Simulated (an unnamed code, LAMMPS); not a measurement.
## A ladder of settings on Li+ TFSI- in vinylene carbonate at 300 K (112 atoms)

One fixed geometry of Li+ TFSI- in vinylene carbonate at 300 K (112 atoms) is solved on a ladder of settings. A setting counts as converged where the r.m.s. difference of forces stays under 1 % of the r.m.s. force.

Program: the unnamed code. Level of theory: Kohn-Sham DFT, PBE+D3(BJ), PAW (set soft_2), plane waves. Results are calculated unless marked as measured.

## 1. The starting structure

The cell holds 112 atoms: 2 N, 4 S, 38 O, 34 C, 12 F, 20 H and 2 Li. Cell: a = 11.585 Å, b = 11.585 Å, c = 11.585 Å, α = 90.0°, β = 90.0°, γ = 90.0°. 10 vinylene carbonate, 2 Li+, 2 TFSI- placed at random, at 1.53 g/cm³; overlaps pushed apart, then 10 ps at 550 K with Joung-Cheatham ions (J. Phys. Chem. B 112, 9020 (2008)); MMFF94 bonds, angles, torsions, charges and radii (Halgren, J. Comput. Chem. 17, 490 (1996)) in harmonic and 12-6 forms; charges of ions scaled by 0.8. Snapshot after 30 ps at 300 K and fixed volume.

What the set-up can't give: The network of contacts between molecules at the start is that of the classical potential that made the cell, and needn't be the one that DFT or experiment would give. The density was typed from a rule of thumb and may lie off the real one at this temperature. Only the Γ point is sampled in the main run, in a cell whose shortest periodic width is 12 Å.

## 2. Making the structure

A classical potential makes the cell.

This step: classical MD, Joung-Cheatham ions (J. Phys. Chem. B 112, 9020 (2008)); MMFF94 bonds, angles, torsions, charges and radii (Halgren, J. Comput. Chem. 17, 490 (1996)) in harmonic and 12-6 forms; charges of ions scaled by 0.8 (LAMMPS 22 Jul 2025 - Update 4).

in.lmp reads:

```
# Li+ TFSI- in vinylene carbonate
units real
atom_style full
boundary p p p
bond_style harmonic
angle_style harmonic
dihedral_style opls
improper_style harmonic
special_bonds lj 0 0 0.5 coul 0 0 0.75
read_data data.lmp
neigh_modify delay 0 every 1 check yes one 4000
comm_modify cutoff 12.0
timestep 0.5
thermo_style custom step time temp pe press density
thermo_modify norm yes
# push overlapping molecules apart
pair_style soft 2.6
pair_coeff * * 0.0
variable a equal ramp(1,60)
fix ad all adapt 1 pair soft a * * v_a
velocity all create 550 842195 mom yes dist gaussian
fix lim all nve/limit 0.03
fix lan all langevin 550 550 50 842196 zero yes
thermo 1000
run 3000 post no
unfix ad
pair_style lj/cut/coul/long 9.0
pair_modify mix arithmetic tail yes
pair_coeff 1 1 0.0721 3.5530   # N
pair_coeff 2 2 0.2681 3.4180   # S
pair_coeff 3 3 0.0763 3.0960   # O
pair_coeff 4 4 0.0678 3.3680   # C
pair_coeff 5 5 0.0801 2.5590   # F
pair_coeff 6 6 0.0763 2.9870   # O
# [... 23 lines left out ...]
compute msd all msd com yes
thermo 7500
fix md all nvt temp 300 300 100
run 30000 post no
print "== T300: mean square displacement over the hold $(c_msd[4]:%.2f) A^2"
unfix md
uncompute msd
write_dump all custom T300.dump id type xs ys zs modify sort id
```

Started as:

```sh
$ lmp -in in.lmp -log none -nocite
```

Numbers of over 12 decimals in the logs are rounded to 6 here.

The program printed:

```text
LAMMPS (22 Jul 2025 - Update 4)
Reading data file ...
  orthogonal box = (0 0 0) to (11.58532 11.58532 11.58532)
  112 atoms
  orthogonal box = (0 0 0) to (11.58532 11.58532 11.58532)
  108 bonds
  160 angles
  168 dihedrals
  30 impropers
WARNING: Bond/angle/dihedral extent > half of periodic box length
   Step          Time           Temp          PotEng         Press         Density
         0   0              550            1.0469663     -6993.9139      1.532001
      1000   500            488.96252      2.0711839      7658.1962      1.532001
      2000   1000           505.60957      2.1064608      7154.7532      1.532001
      3000   1500           584.60459      2.2209092      11177.43       1.532001
WARNING: Bond/angle/dihedral extent > half of periodic box length
PPPM initialization ...
  G vector (1/distance) = 0.31008735
  grid = 8 8 8
[... 31 lines left out ...]
WARNING: Bond/angle/dihedral extent > half of periodic box length
   Step          Time           Temp          PotEng         Press         Density
[... 4 lines left out ...]
WARNING: Bond/angle/dihedral extent > half of periodic box length
WARNING: Bond/angle/dihedral extent > half of periodic box length
   Step          Time           Temp          PotEng         Press         Density
[... 2 lines left out ...]
     30000   29000          306.7523       1.3562434      2909.5455      1.532001
     37500   36500          325.60835      1.255051       419.0415       1.532001
     45000   44000          284.82187      1.3397445     -92.046975      1.532001
     47000   46000          309.88128      1.3128922      1893.7624      1.532001
WARNING: Bond/angle/dihedral extent > half of periodic box length
== T300: mean square displacement over the hold 8.10 A^2
```

The input also reads data.lmp (atoms, bonds and types; not printed here).

## 3. Plane-wave single point

This run is the reference for what follows, at a cutoff of 420 eV.

input.yaml reads:

```yaml
crystal:
  lattice:
    - [11.58532, 0.0, 0.0]
    - [0.0, 11.58532, 0.0]
    - [0.0, 0.0, 11.58532]
  atoms:
    - { symbol: "N", position: [0.85404, 0.54333, 0.35384] }
    - { symbol: S, position: [0.72176, 0.55936, 0.37629] }
    - { symbol: O, position: [0.66502, 0.65601, 0.3204] }
    - { symbol: O, position: [0.65915, 0.45495, 0.36593] }
    - { symbol: C, position: [0.71857, 0.59195, 0.52413] }
    - { symbol: F, position: [0.7317, 0.70022, 0.5514] }
    - { symbol: F, position: [0.61191, 0.55772, 0.56498] }
    - { symbol: F, position: [0.80067, 0.53991, 0.58999] }
    - { symbol: S, position: [0.93111, 0.65406, 0.37768] }
    - { symbol: O, position: [0.01702, 0.63574, 0.46602] }
    - { symbol: O, position: [0.87761, 0.76695, 0.37279] }
    - { symbol: C, position: [0.01228, 0.66598, 0.24221] }
    - { symbol: F, position: [0.07047, 0.56645, 0.21488] }
    - { symbol: F, position: [0.09069, 0.74846, 0.252] }
    - { symbol: F, position: [0.94666, 0.70202, 0.15278] }
    - { symbol: "N", position: [0.10144, 0.19974, 0.77835] }
    - { symbol: S, position: [0.16794, 0.20269, 0.89599] }
    - { symbol: O, position: [0.15958, 0.10544, 0.97374] }
    - { symbol: O, position: [0.28507, 0.25061, 0.88674] }
    - { symbol: C, position: [0.08333, 0.3203, 0.96719] }
    - { symbol: F, position: [0.00771, 0.37548, 0.89198] }
    - { symbol: F, position: [0.01895, 0.27884, 0.05531] }
    - { symbol: F, position: [0.15207, 0.40824, 0.00653] }
    - { symbol: S, position: [0.98252, 0.13334, 0.79344] }
    - { symbol: O, position: [0.90376, 0.14812, 0.70069] }
    - { symbol: O, position: [0.92868, 0.14947, 0.90448] }
    - { symbol: C, position: [0.03677, 0.98418, 0.80554] }
    - { symbol: F, position: [0.04813, 0.9483, 0.9172] }
    - { symbol: F, position: [0.14352, 0.96938, 0.75955] }
    - { symbol: F, position: [0.96234, 0.91694, 0.74313] }
    - { symbol: O, position: [0.18899, 0.10112, 0.44202] }
    - { symbol: C, position: [0.20928, 0.9957, 0.43792] }
    - { symbol: O, position: [0.28922, 0.94264, 0.37132] }
    - { symbol: C, position: [0.2834, 0.83426, 0.41299] }
    - { symbol: C, position: [0.20614, 0.82356, 0.49546] }
    - { symbol: O, position: [0.15935, 0.92675, 0.52436] }
    - { symbol: H, position: [0.34543, 0.76593, 0.37877] }
    - { symbol: H, position: [0.17722, 0.74455, 0.53648] }
    - { symbol: O, position: [0.23777, 0.82764, 0.06235] }
    - { symbol: C, position: [0.2993, 0.74043, 0.0728] }
    - { symbol: O, position: [0.25919, 0.63225, 0.04827] }
    - { symbol: C, position: [0.35715, 0.56974, 0.06271] }
    - { symbol: C, position: [0.44319, 0.63025, 0.10332] }
    - { symbol: O, position: [0.41294, 0.74649, 0.11655] }
    - { symbol: H, position: [0.35252, 0.47897, 0.04778] }
    - { symbol: H, position: [0.53119, 0.60788, 0.12027] }
    - { symbol: O, position: [0.8105, 0.38702, 0.81013] }
    - { symbol: C, position: [0.74706, 0.38771, 0.89513] }
    - { symbol: O, position: [0.65298, 0.31153, 0.90602] }
    - { symbol: C, position: [0.60687, 0.34919, 0.00769] }
    - { symbol: C, position: [0.68097, 0.4129, 0.06234] }
    - { symbol: O, position: [0.77844, 0.44442, 0.00053] }
    - { symbol: H, position: [0.51748, 0.31582, 0.02996] }
    - { symbol: H, position: [0.6786, 0.45233, 0.14725] }
    - { symbol: O, position: [0.00335, 0.40759, 0.64978] }
    - { symbol: C, position: [0.04379, 0.4957, 0.69675] }
    - { symbol: O, position: [0.98736, 0.59524, 0.71712] }
    - { symbol: C, position: [0.0663, 0.65576, 0.77532] }
    - { symbol: C, position: [0.16444, 0.59901, 0.78293] }
    - { symbol: O, position: [0.16015, 0.49589, 0.73166] }
    - { symbol: H, position: [0.03343, 0.73069, 0.8114] }
    - { symbol: H, position: [0.24053, 0.62248, 0.83534] }
    - { symbol: O, position: [0.34236, 0.96249, 0.87973] }
    - { symbol: C, position: [0.41237, 0.9389, 0.80759] }
    - { symbol: O, position: [0.42673, 0.82763, 0.76126] }
    - { symbol: C, position: [0.50722, 0.84609, 0.68587] }
    - { symbol: C, position: [0.53786, 0.95526, 0.67898] }
    - { symbol: O, position: [0.48064, 0.02169, 0.75522] }
    - { symbol: H, position: [0.53807, 0.76085, 0.65224] }
    - { symbol: H, position: [0.60546, 0.0028, 0.62873] }
    - { symbol: O, position: [0.39812, 0.03755, 0.10182] }
    - { symbol: C, position: [0.45646, 0.07276, 0.18221] }
    - { symbol: O, position: [0.49609, 0.00188, 0.2712] }
    - { symbol: C, position: [0.55397, 0.07692, 0.33056] }
    - { symbol: C, position: [0.56353, 0.17813, 0.28152] }
    - { symbol: O, position: [0.49784, 0.18483, 0.18745] }
    - { symbol: H, position: [0.60327, 0.05028, 0.40424] }
    - { symbol: H, position: [0.60322, 0.25589, 0.3181] }
    [... 28 atom lines left out ...]
    - { symbol: C, position: [0.85114, 0.75888, 0.94281] }
    - { symbol: O, position: [0.80819, 0.66457, 0.89199] }
    - { symbol: H, position: [0.79028, 0.92649, 0.99519] }
    - { symbol: H, position: [0.94477, 0.75442, 0.96663] }
    - { symbol: Li, position: [0.26331, 0.99466, 0.02027] }
    - { symbol: Li, position: [0.85856, 0.32002, 0.65398] }
kpoints:
  mp_grid: { grid: [1, 1, 1] }
hamiltonian:
  xc: pbe
  dispersion: d3bj
scf:
  occupations: { method: fermi_dirac, width: 0.025 }
output:
  forces: true
  stress: true
  populations: true
  dos:
    method: { smearing: { sigma: 0.1 } }
    de: 0.1
    projected: { site_lists: { C: [C], F: [F], H: [H], Li: [Li], "N": ["N"] } }
  eigenvalues: true
  write_density: true
  write_potential: true
  volumetric_format: npy
  elf: true
```

Started as:

```sh
$ dft run input.yaml --threads 4 --pin off --max-ram 8192MiB --backend cpu --events-out ev --progress --plain --runs-dir out
```

The program printed:

```text
Engine: dft, x86_64-unknown-linux-gnu
Pseudopotentials: kind: paw
Pseudopotential: N, paw, valence charge 5, recommended cutoff 420 eV (normal), N.paw
Pseudopotential: S, paw, valence charge 6, recommended cutoff 420 eV (normal), S.paw
Pseudopotential: O, paw, valence charge 6, recommended cutoff 420 eV (normal), O.paw
Pseudopotential: C, paw, valence charge 4, recommended cutoff 420 eV (normal), C.paw
Pseudopotential: F, paw, valence charge 7, recommended cutoff 420 eV (normal), F.paw
Pseudopotential: H, paw, valence charge 1, recommended cutoff 420 eV (normal), H.paw
Pseudopotential: Li, paw, valence charge 3, recommended cutoff 420 eV (normal), Li.paw
[... 5 lines on functional and potentials left out ...]
Crystal: 112 atoms, lattice volume = 1554.977 Å³
Basis set: ecut = 420 eV, 30551 PW (Γ), exchange–correlation on 160×160×160 points (8 copies of the dense FFT grid, shifted against one another)
Bands: 366, of which v1, the nominal top of the filled ones, is band 254 counted from 1 (253 counted from 0)
Symmetry: 1 space group operations
Space group: P1 (ITA 1), of the structure as read, at distance tolerance 1.2e-4 Å
k-points: 1
[... 15 lines on functional and potentials left out ...]
Initial density: superposition of atomic densities (neutral atoms: chi_scale 0, normalization atom), corrected by the library's trained network
Initial wavefunctions: pseudopotential atomic-orbital guess
Functional: x = pbe(κ = 0.804, μ = 0.219515), c = pbe(β = 0.066725)
SCF iter   1: F=—  HF=-44855.562441 eV  |F-HF|=—  |Δ(HF+E_count)|=         —  Δρ=8.27e-3  dr2=1.14e0  ethr=1.77e-3  ⟨swp⟩=6.0  Hψ=1656  notcnv=0  defer=27
preconditioner: auto → Resta (q_TF=auto, 2.264 Å⁻¹)  ε∞=2.6  [insulator: Δε(μ)=3.837 eV  Ē_g=16.604 eV  σ=0.025 eV  W_gap=1.00  n_scr=304 (ndim 8)  ℏωp=21.0 eV  f_vac=0.315  D(μ)=0.00/eV (n_scr^D=0)  ε∞_Penn≈2.6]
SCF iter   2: F=—  HF=-44855.352184 eV  |F-HF|=—  |Δ(HF+E_count)|=   2.10e-1  Δρ=4.99e-3  dr2=2.50e-1  ethr=2.25e-4  ⟨swp⟩=3.0  Hψ=615  notcnv=0  defer=103
SCF iter   3: F=—  HF=-44855.329866 eV  |F-HF|=—  |Δ(HF+E_count)|=   2.23e-2  Δρ=1.98e-3  dr2=6.63e-2  ethr=4.93e-5  ⟨swp⟩=2.0  Hψ=492  notcnv=0  defer=103
SCF iter   4: F=—  HF=-44855.331476 eV  |F-HF|=—  |Δ(HF+E_count)|=   1.61e-3  Δρ=1.12e-3  dr2=2.11e-2  ethr=1.31e-5  ⟨swp⟩=2.0  Hψ=483  notcnv=0  defer=103
SCF iter   5: F=—  HF=-44855.328464 eV  |F-HF|=—  |Δ(HF+E_count)|=   3.01e-3  Δρ=2.31e-4  dr2=1.88e-3  ethr=4.16e-6  ⟨swp⟩=2.0  Hψ=643  notcnv=0  defer=103
SCF iter   6: F=—  HF=-44855.328060 eV  |F-HF|=—  |Δ(HF+E_count)|=   4.04e-4  Δρ=1.15e-4  dr2=2.95e-4  ethr=3.69e-7  ⟨swp⟩=2.0  Hψ=429  notcnv=0  defer=103
SCF iter   7: F=—  HF=-44855.327968 eV  |F-HF|=—  |Δ(HF+E_count)|=   9.22e-5  Δρ=6.04e-5  dr2=5.97e-5  ethr=5.80e-8  ⟨swp⟩=2.0  Hψ=492  notcnv=0  defer=103
SCF iter   8: F=—  HF=-44855.327677 eV  |F-HF|=—  |Δ(HF+E_count)|=   2.91e-4  Δρ=1.84e-5  dr2=6.13e-6  ethr=1.18e-8  ⟨swp⟩=2.0  Hψ=516  notcnv=0  defer=103
SCF iter   9: F=—  HF=-44855.327675 eV  |F-HF|=—  |Δ(HF+E_count)|=   1.69e-6  Δρ=1.04e-5  dr2=1.72e-6  ethr=1.21e-9  ⟨swp⟩=2.0  Hψ=495  notcnv=0  defer=103
SCF iter  10: F=—  HF=-44855.327675 eV  |F-HF|=—  |Δ(HF+E_count)|=   4.05e-7  Δρ=4.01e-6  dr2=2.60e-7  ethr=3.39e-10  ⟨swp⟩=2.0  Hψ=495  notcnv=0  defer=103
SCF iter  11: F=-44855.327675 eV  HF=-44855.327675 eV  |F-HF|=2.83e-8  |Δ(HF+E_count)|=   4.18e-8  Δρ=1.60e-6  dr2=4.55e-8  ethr=1.97e-11  ⟨swp⟩=18.0  Hψ=3107  notcnv=0
SCF 1 converged in 11 iterations: F = -44855.327675 eV  dr2 = 4.55e-8
  greatest PAW one-centre occupation: 1.000 electrons in one spin orbital (limit 2), on the Li atom at site 110 (counted from 0), in its partial waves of l = 0
WARN: The input density's exchange-correlation potential varies sharply where the density is thin. Do not read a vacuum level from v_tot or v_xc, or from such a field of the output density. On a cell that repeats whose density bears no net charge and no dipole along the vacuum's axis use v_es (v_loc + v_h of the components); [...]
SCF converged after 11 iterations
Free energy (F): -44855.327675 eV
Harris-Foulkes:  -44855.327675 eV  (|F-HF|=2.83e-8)
Internal energy: -44855.327675 eV  (E = F + TS)
E sigma→0 (E₀):  -44855.327675 eV
Fermi energy:    2.284499 eV
--- Per-component energies (eV) ---
  E_band       = -4807.919786
  E_kinetic    = 13253.822119
  E_local      = -52447.266404  (includes V_loc(G=0)·N_el)
  E_nonlocal   = 3800.676191
  E_hartree    = 20299.634166
  E_xc         = -6059.424673
  E_vxc        = -7529.222749  (∫ρ·V_xc dr)
  E_paw        = -14503.697715  (= ΣΔE_a)
  E_vpaw       = -2485.282278  (= ΣTr[D̂ρ^β])
  E_aug_tail   = 0.091660  (compensation charges beyond the density's cutoff)
  E_ewald      = -9192.633509
  E_disp       = -6.529510  (pairwise vdW)
  E_smearing   = -0.000000  (= −TS)
  E_closure    = -0.000000  (closes the sum)
  Σ components = -44855.327675   (vs F -44855.327675, Δ=0.00e0)
--- Forces (eV/Å), atoms counted from 1 ---
  atom   1  N      0.46060769    -0.16024407    -0.14331374
  atom   2  S     -0.64195221     1.53954930    -1.84698366
  atom   3  O      0.17088571     0.37718277    -0.08165616
  atom   4  O     -0.48946336    -2.65232529    -0.28234302
  atom   5  C     -0.60738349    -0.88436486     3.52438838
  atom   6  F     -0.32893080     2.23852239    -0.20312477
  atom   7  F      0.36661410     0.44390405    -0.20676833
  atom   8  F     -0.29771937    -0.75593354    -0.62002696
  atom   9  S      0.86236028     1.27752009    -0.96503338
  atom  10  O      0.28524090    -0.54690793     0.36041961
  atom  11  O     -0.52988313     0.16257400     0.49489985
  atom  12  C      0.71845264    -0.68954407    -0.81636964
  atom  13  F     -0.60259550     0.32243599    -0.13546919
  atom  14  F      0.99189970     0.68637249     0.65784541
[...]
atom 111  Li     0.23261684    -0.26982736     0.13462406
  atom 112  Li     0.03401426    -0.02308933    -0.20206790
  max |Σ_I F_I| component: 2.47e-5 eV/Å
--- Stress (GPa, compression-positive) ---
        1.709670       0.546393       0.130089
        0.546391       1.796447       1.295564
        0.130089       1.295565       3.568929
  P = ⅓ Tr σ = 2.3583 GPa (23.583 kbar)
--- Band table (eV) ---
  k-point 0: bands = ["-43.0348", "-42.6879", "-27.3172", "-27.2112", [... 350 levels ...], "10.1457", "10.1695", "10.2192", "10.2551", "10.2973", "10.3483", "10.3631", "10.3770", "10.4635", "10.5265", "10.5513", "10.6284"]
--- Löwdin populations: 112 sites ---
  site symbol       q [e]
     0      N      5.8839
     1      S      3.7397
     2      O      6.7545
[...]
111     Li      2.2777
  spilling = 0.014147 (of n_electrons = 508.000000)
```

Run time: 12 s. Hardware: 4 threads of Intel Xeon Platinum 8488C (Sapphire Rapids), shared host; peak memory 2.1 GiB; 45 s of CPU time.

The program notes that the exchange-correlation potential is rough where the density is thin.

The run gave:

```
free energy                                      : -44855.3277 eV
free energy per atom                             : -400.4940 eV/atom
SCF cycles                                       : 11
pressure                                         : 2.358 GPa
r.m.s. force component                           : 1.544 eV/Å
longest force                                    : 6.462 eV/Å
Fermi energy                                     : 2.284 eV
gap (highest filled to lowest empty level) : 3.767 eV
spilling of the projection                       : 0.01415
```

The r.m.s. force component of 1.5 eV/Å and the pressure of 2.4 GPa set the scale for the differences below.

[end of part 1 of 3]

[Logs are printed without paths, hosts, clocks, repeated set-up lines and the standing remarks that a program may print on its own settings, such as how far it seeks lower states.]

[Hosts, paths, dates, database ids (printed as entryN), source tags and the programs' standing remarks are cut or masked in the printed files.]

[The MMFF94 radii named for the starting cell were scaled by 0.96; in molecules described by MMFF94, hydrogen bound to N, O or S took a small fixed 12-6 site in their place.]
